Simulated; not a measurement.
# Ag_Si (0) in a 72-atom cell of SiO2 (P3_121), part 2 of 2

One charge state (0) of a substitutional impurity in SiO2 (P3_121), run in a cell of 72 host atoms with 1 Si taken out and 1 Ag put in.

Plane-wave PAW DFT, r2SCAN; relaxation and single points of a defect supercell.

So far: Set-up; Geometry, r2SCAN.

**3. Levels and charges at this geometry**

Level of this step: plane-wave PAW DFT, r2SCAN; single point of a neutral defect supercell on the structure relaxed with r2SCAN; PAW set soft_1.

The relaxed structure is kept and the sampling changed to a 2×2×2 shifted mesh. This run also reports how far each state near the gap is spread, and the spin density at the nuclei.

The sampling is now a 2×2×2 shifted mesh.

File q0_M3.point/input.yaml:

```yaml
crystal:
  checkpoint: "../q0_M3.relax.run"
  host: checkpoint
basis:
  ecutwfc: 500
  xc_grid: 2
hamiltonian:
  xc: r2scan
  pseudopotentials: { kind: paw, paw: { folder: soft_1 } }
kpoints:
  mp_grid: { grid: [2, 2, 2], shift: [0.5, 0.5, 0.5] }
magnetization:
  spin_polarized: true
  initial_magnetization: 3
  spin_locking: { lock_magnetization: hard }
scf:
  occupations: { method: fermi_dirac, width: 0.01 }
  max_iter: 100
output:
  forces: true
  eigenvalues: true
  charged_corrections:
    epsilon: [2.49, 2.49, 2.52]
    static_epsilon: [4.64, 4.64, 4.86]
    defect_position: [0.265514, 0.265514, 0.5]
  eigenstates: { localisation: true }
  populations: true
  efg: {}
checkpoint:
  read: "../q0_M3.relax.run"
  write: "../q0_M3.point.run"
  compress: false
  write_wavefunctions: false
  write_every: 100000
```

On the command line:

```
$ dft run input.yaml --threads 4 --pin off --max-ram 15073MiB --backend cpu --events-out ev --progress --plain --runs-dir out
```

Numbers of over 12 decimals in the logs are rounded to 6 here.

The program printed:

```text
[...]
crystal.checkpoint: the structure is that of <dir>, a `relax` run, at its step 9: its result, under r2scan at a charge of 0 e; 72 atoms read, 0 with a starting moment; crystal.structure_sha256 for this input is
Ag: output.efg is read without spin–orbit coupling, which moves field gradients at and beside such atoms by some per cent and up to a factor of two; PAW files take it under magnetization.noncollinear and magnetization.spin_orbit
[...]
Crystal: 72 atoms, lattice volume = 908.797 Å³
Basis set: ecut = 500 eV, 23025 PW (Γ), exchange–correlation on 144×144×160 points (8 copies of the dense FFT grid, shifted against one another)
Bands: 273, of which v1, the nominal top of the filled ones, is band 200 counted from 1 (199 counted from 0)
Symmetry: 1 space group operations
[...]
k-points: 4 of 8 (time reversal used)
[...]
Stability of the state it starts from, as read at its close in the collinear treatment: not read, because the mixer in use, unlike msr1, does not test its closes by its own steps (another_mixer); its run was given moments
Starting moments: Σ|m| = 3 μB on 72 of 72 sites; this step starts from the density that it was given
[...]
SCF iter   6: F=-49673.956909 eV  HF=-49673.956909 eV  |F-HF|=1.28e-8  |Δ(HF+E_count)|=   5.54e-8  Δρ=1.64e-6 (↑1.53e-6 ↓1.64e-6)  dr2=6.34e-8  dr2_τ=5.91e-10  dr2_m=4.72e-10  M=3.000 μB ∫|m|=3.173 μB  ethr=2.51e-11  ⟨swp⟩=7.9  Hψ=8189  notcnv=0
SCF 1 converged in 6 iterations: F = -49673.956909 eV  dr2 = 6.34e-8
[...]
this state was not tested for a lower state beside it, because the mixer in use, unlike msr1, does not test its closes by its own steps (another_mixer; see scf.mixing.algorithm and scf.lower_state_search)
SCF converged after 6 iterations
Magnetization: 3.0000 μB (201.0000 up, 198.0000 down)
Absolute magnetization: 3.1728 μB (∫|ρ↑−ρ↓|, with the PAW one-centre terms)
[...]
Per-site moments (μB) at R_I (Å): [(-4.945244575001902e-6, 0.666545), (0.000443188, 0.662646), (-7.961099280197364e-5, 0.664117), [... 69 left out ...]
Free energy (F): -49673.956909 eV
[...]
Internal energy: -49673.956909 eV  (E = F + TS)
E sigma→0 (E₀):  -49673.956909 eV
Fermi energy:    3.171632 (↑ 5.796325, ↓ 3.171632) eV
[...]
--- Forces (eV/Å), atoms counted from 1 ---
  atom   1  Si     0.00280876    -0.00083174     0.00403454
  atom   2  Si     0.00509994    -0.00709858    -0.00517170
  [... 1 atom left out ...]
  atom   4  O      0.00617111    -0.00385072     0.00474482
  [... 4 atoms left out ...]
  atom   9  O     -0.00255109    -0.00159790    -0.00532108
  atom  10  Ag    -0.00186133     0.00177559    -0.00818294
  [... 1 atom left out ...]
  atom  12  Si    -0.00425668     0.00524873     0.00497141
  [... 1 atom left out ...]
  atom  14  O      0.00305584    -0.00196287     0.01162360
  [... 1 atom left out ...]
  atom  16  O     -0.00665167     0.00035158     0.00027622
  [... 13 atoms left out ...]
  atom  30  Si    -0.00392577    -0.00555222    -0.01250951
  [... 1 atom left out ...]
  atom  32  O      0.00115578    -0.00156235     0.00001008
  [... 5 atoms left out ...]
  atom  38  Si    -0.00623290    -0.00132522     0.00835295
  [... 34 atoms left out ...]
  max |Σ_I F_I| component: 3.53e-3 eV/Å
--- PAW observables at the nuclei: V_zz in 10²¹ V/m², potentials from the cell's mean, atoms counted from 1 ---
  [... 2 lines on atoms farther from the defect left out ...]
  atom   2  Si V_zz =    -0.823799   η = 0.6918   by run symmetry: allowed
            electrostatic potential = -1354.536637 V   contact ρ = 12845.877600 e/Å³   contact ρ_s (e/Å³): all electrons -0.080163, valence -0.076849
  [... 2 lines on atoms farther from the defect left out ...]
  atom   4  O  V_zz =   +11.105653   η = 0.6829   by run symmetry: allowed
[...]
atom   9  O  V_zz =   +12.358586   η = 0.6023   by run symmetry: allowed
[...]
atom  10  Ag V_zz =    +1.587089   η = 0.9725   by run symmetry: allowed
[...]
atom  12  Si V_zz =    -0.825508   η = 0.7027   by run symmetry: allowed
[...]
atom  14  O  V_zz =   +12.475374   η = 0.6072   by run symmetry: allowed
[...]
atom  16  O  V_zz =   +11.079266   η = 0.6900   by run symmetry: allowed
[...]
atom  30  Si V_zz =    -1.525752   η = 0.7252   by run symmetry: allowed
[...]
atom  32  O  V_zz =    +8.900929   η = 0.2580   by run symmetry: allowed
[...]
atom  38  Si V_zz =    -1.505497   η = 0.6919   by run symmetry: allowed
[...]
--- Band table (eV; the first three rows and the last of 8) ---
[...]
[... further k-points left out ...]
--- Löwdin populations: 72 sites ---
  site symbol       q [e]    m [muB]
     0     Si      2.1978    -0.0003
     1     Si      2.2321    -0.0110
  [... 1 atom left out ...]
     3      O      6.7203     0.4999
  [... 4 atoms left out ...]
     8      O      6.7172     0.5056
     9     Ag     17.4928     0.8026
  [... 1 atom left out ...]
    11     Si      2.2326    -0.0109
  [... 1 atom left out ...]
    13      O      6.7167     0.5063
  [... 1 atom left out ...]
    15      O      6.7209     0.4983
  [... 13 atoms left out ...]
    29     Si      2.2314    -0.0129
  [... 1 atom left out ...]
    31      O      6.7884     0.0049
  [... 5 atoms left out ...]
    37     Si      2.2314    -0.0128
  [... 34 atoms left out ...]
  spilling = 0.013033 (of n_electrons = 399.000000)
```

Elapsed: 3.8 min, on 4 threads of Intel Xeon Platinum 8259CL at 2.50GHz (Skylake/Cascade Lake), shared host; peak memory 6.4 GiB; 13 min of CPU time.

In the SCF lines HF is the Harris–Foulkes energy and dr2 the Hartree energy of the density residual, in eV; the loop may stop once dr2 is under the threshold and the program's other checks hold. Hψ counts applications of the Hamiltonian.

Under r2SCAN at a 2×2×2 shifted mesh the largest force component on this structure is 0.01 eV/Å.

From eigenstates.tsv, first k-point; energies on the run's zero. The participation number counts the atoms that a state is spread over, of 72; bands count from 0.

```csv
spin,band,energy (eV),occupation,participation,largest share on,share
down,192,2.112,1.00,32.1,O68,0.08
down,193,2.145,1.00,34.6,O63,0.06
down,194,2.187,1.00,24.1,O14,0.11
down,195,2.320,1.00,9.4,O4,0.20
down,196,2.454,1.00,10.1,O4,0.15
down,197,2.743,1.00,7.5,O14,0.21
down,198,3.598,0.00,5.5,Ag10,0.32
down,199,3.799,0.00,5.5,Ag10,0.32
down,200,3.863,0.00,5.6,Ag10,0.31
down,201,9.571,0.00,58.8,Ag10,0.05
down,202,10.234,0.00,44.4,Ag10,0.07
up,195,2.111,1.00,34.2,O68,0.07
up,196,2.135,1.00,30.4,O63,0.08
up,197,2.201,1.00,10.6,Ag10,0.20
up,198,2.292,1.00,11.8,O14,0.17
up,199,2.475,1.00,8.4,Ag10,0.22
up,200,2.547,1.00,7.6,Ag10,0.23
up,201,9.405,0.00,31.0,Ag10,0.11
up,202,10.058,0.00,42.1,Ag10,0.08
up,203,10.350,0.00,56.2,O40,0.03
up,204,10.489,0.00,54.1,O5,0.04
up,205,10.921,0.00,53.4,O59,0.04
```

Under r2SCAN at the first k-point of a 2×2×2 shifted mesh, the highest filled state is spin down, spread over 8 of 72 atoms, and the lowest empty one, 0.86 eV above it, is spin down, spread over 6 of 72 atoms.

Löwdin populations of the atoms near the centre, and their excess over far atoms of the same element, which can also hold differences between inequivalent host sites (the log counts sites from 0):

```csv
atom,distance from the centre (Å),electrons,excess
Ag10,0.08,17.493,-
O16,1.94,6.721,-0.070
O4,1.94,6.720,-0.070
O14,2.05,6.717,-0.074
O9,2.05,6.717,-0.073
Si12,3.13,2.233,0.033
Si2,3.13,2.232,0.033
Si30,3.24,2.231,0.032
```

The largest moments in the atoms' spheres: Ag10 0.80, O14 0.37, O9 0.37, O4 0.37, O16 0.37, O34 0.04 μB.

Contact couplings A = (2/3) μ0 ge μB gN μN ρs / (2S h), for each element's most abundant magnetic isotope:

```csv
atom,isotope,distance from the centre (Å),contact spin density (e/Å³),A (MHz)
Ag10,107Ag,0.08,-8.82,79.2
O4,17O,1.94,0.738,-22.1
O16,17O,1.94,0.737,-22.1
O9,17O,2.05,0.690,-20.7
O14,17O,2.05,0.689,-20.6
Si30,29Si,3.24,-0.140,6.1
Si38,29Si,3.24,-0.138,6.1
Si2,29Si,3.13,-0.0802,3.5
Si12,29Si,3.13,-0.0793,3.5
O44,17O,4.31,0.0979,-2.9
```

From the caveats of place-levels on the r2SCAN run of this state at a 2×2×2 shifted mesh, each cut to its opening words:

- charge 0 (3 μB): its displacements don't fall off away from the defect: farther atoms stand 0.068 Å off the host's places
- charge 0 (3 μB): flagged: stability check not made

**4. What came out**

```json
{"charge": "0", "total moment": "3.00 μB, locked in the input", "energy over the lowest state of this charge, uncorrected": "0.30 eV", "energy gained in the first finished relaxation of this state as set up": "11.95 eV, from the randomly displaced start", "largest displacement from the ideal sites": "0.53 Å", "neighbours of Ag10": "O 1.98, O 1.99, O 2.00, O 2.00, Si 3.17, Si 3.17, Si 3.21, Si 3.22 Å", "move of Ag10 off its site": "0.08 Å", "highest filled state at the first k-point": "spin down, spread over 8 of 72 atoms", "lowest empty state at the first k-point": "0.86 eV above it, spin down, spread over 6 of 72 atoms", "largest moment in an atom's sphere": "0.80 μB on Ag10", "largest contact hyperfine coupling": "79 MHz (107Ag, Ag10)"}
```

What this shows: At charge 0 the cell relaxes by 11.95 eV from its start (a figure that depends in part on that start) in its first finished relaxation; after the last one (r2SCAN) atoms stand up to 0.53 Å from the ideal sites; at the first k-point the highest filled state is spread over 8 of 72 atoms and the lowest empty one lies 0.86 eV above it. place-levels (r2SCAN) holds charge 0 at 1 μB (lowest) and 3 μB (0.30 eV over the lowest), and puts (+1/0) at 0.04 eV and (0/−1) at 1.73 eV above the valence top, with a gap of 6.60 eV. Another run of this charge, with another spin or start, lies 0.30 eV lower under r2SCAN at a 2×2×2 shifted mesh, so this is not the ground state. The energy fell by 11.953 eV from the randomly displaced start; against the sites as typed, O14 ends farthest off, by 0.53 Å, once the mean shift is taken out. What this leaves open: r2SCAN makes the gap too small and tends to spread out bound carriers; spin–orbit coupling, which can matter with heavy atoms, is left out.

[Logs are printed without paths, hosts, clocks, repeated set-up lines and the standing remarks that a program may print on its own settings, such as how far it seeks lower states.]

[Hosts, paths, dates, database ids (printed as entryN), source tags and the programs' standing remarks are cut or masked in the printed files.]

[A defect's name tells the site on which it was built; relaxed atoms can leave that site.]

[For some hosts the program warned that the k-mesh of the response run may be too coarse for force constants and the static dielectric constant; such warnings are not shown here.]
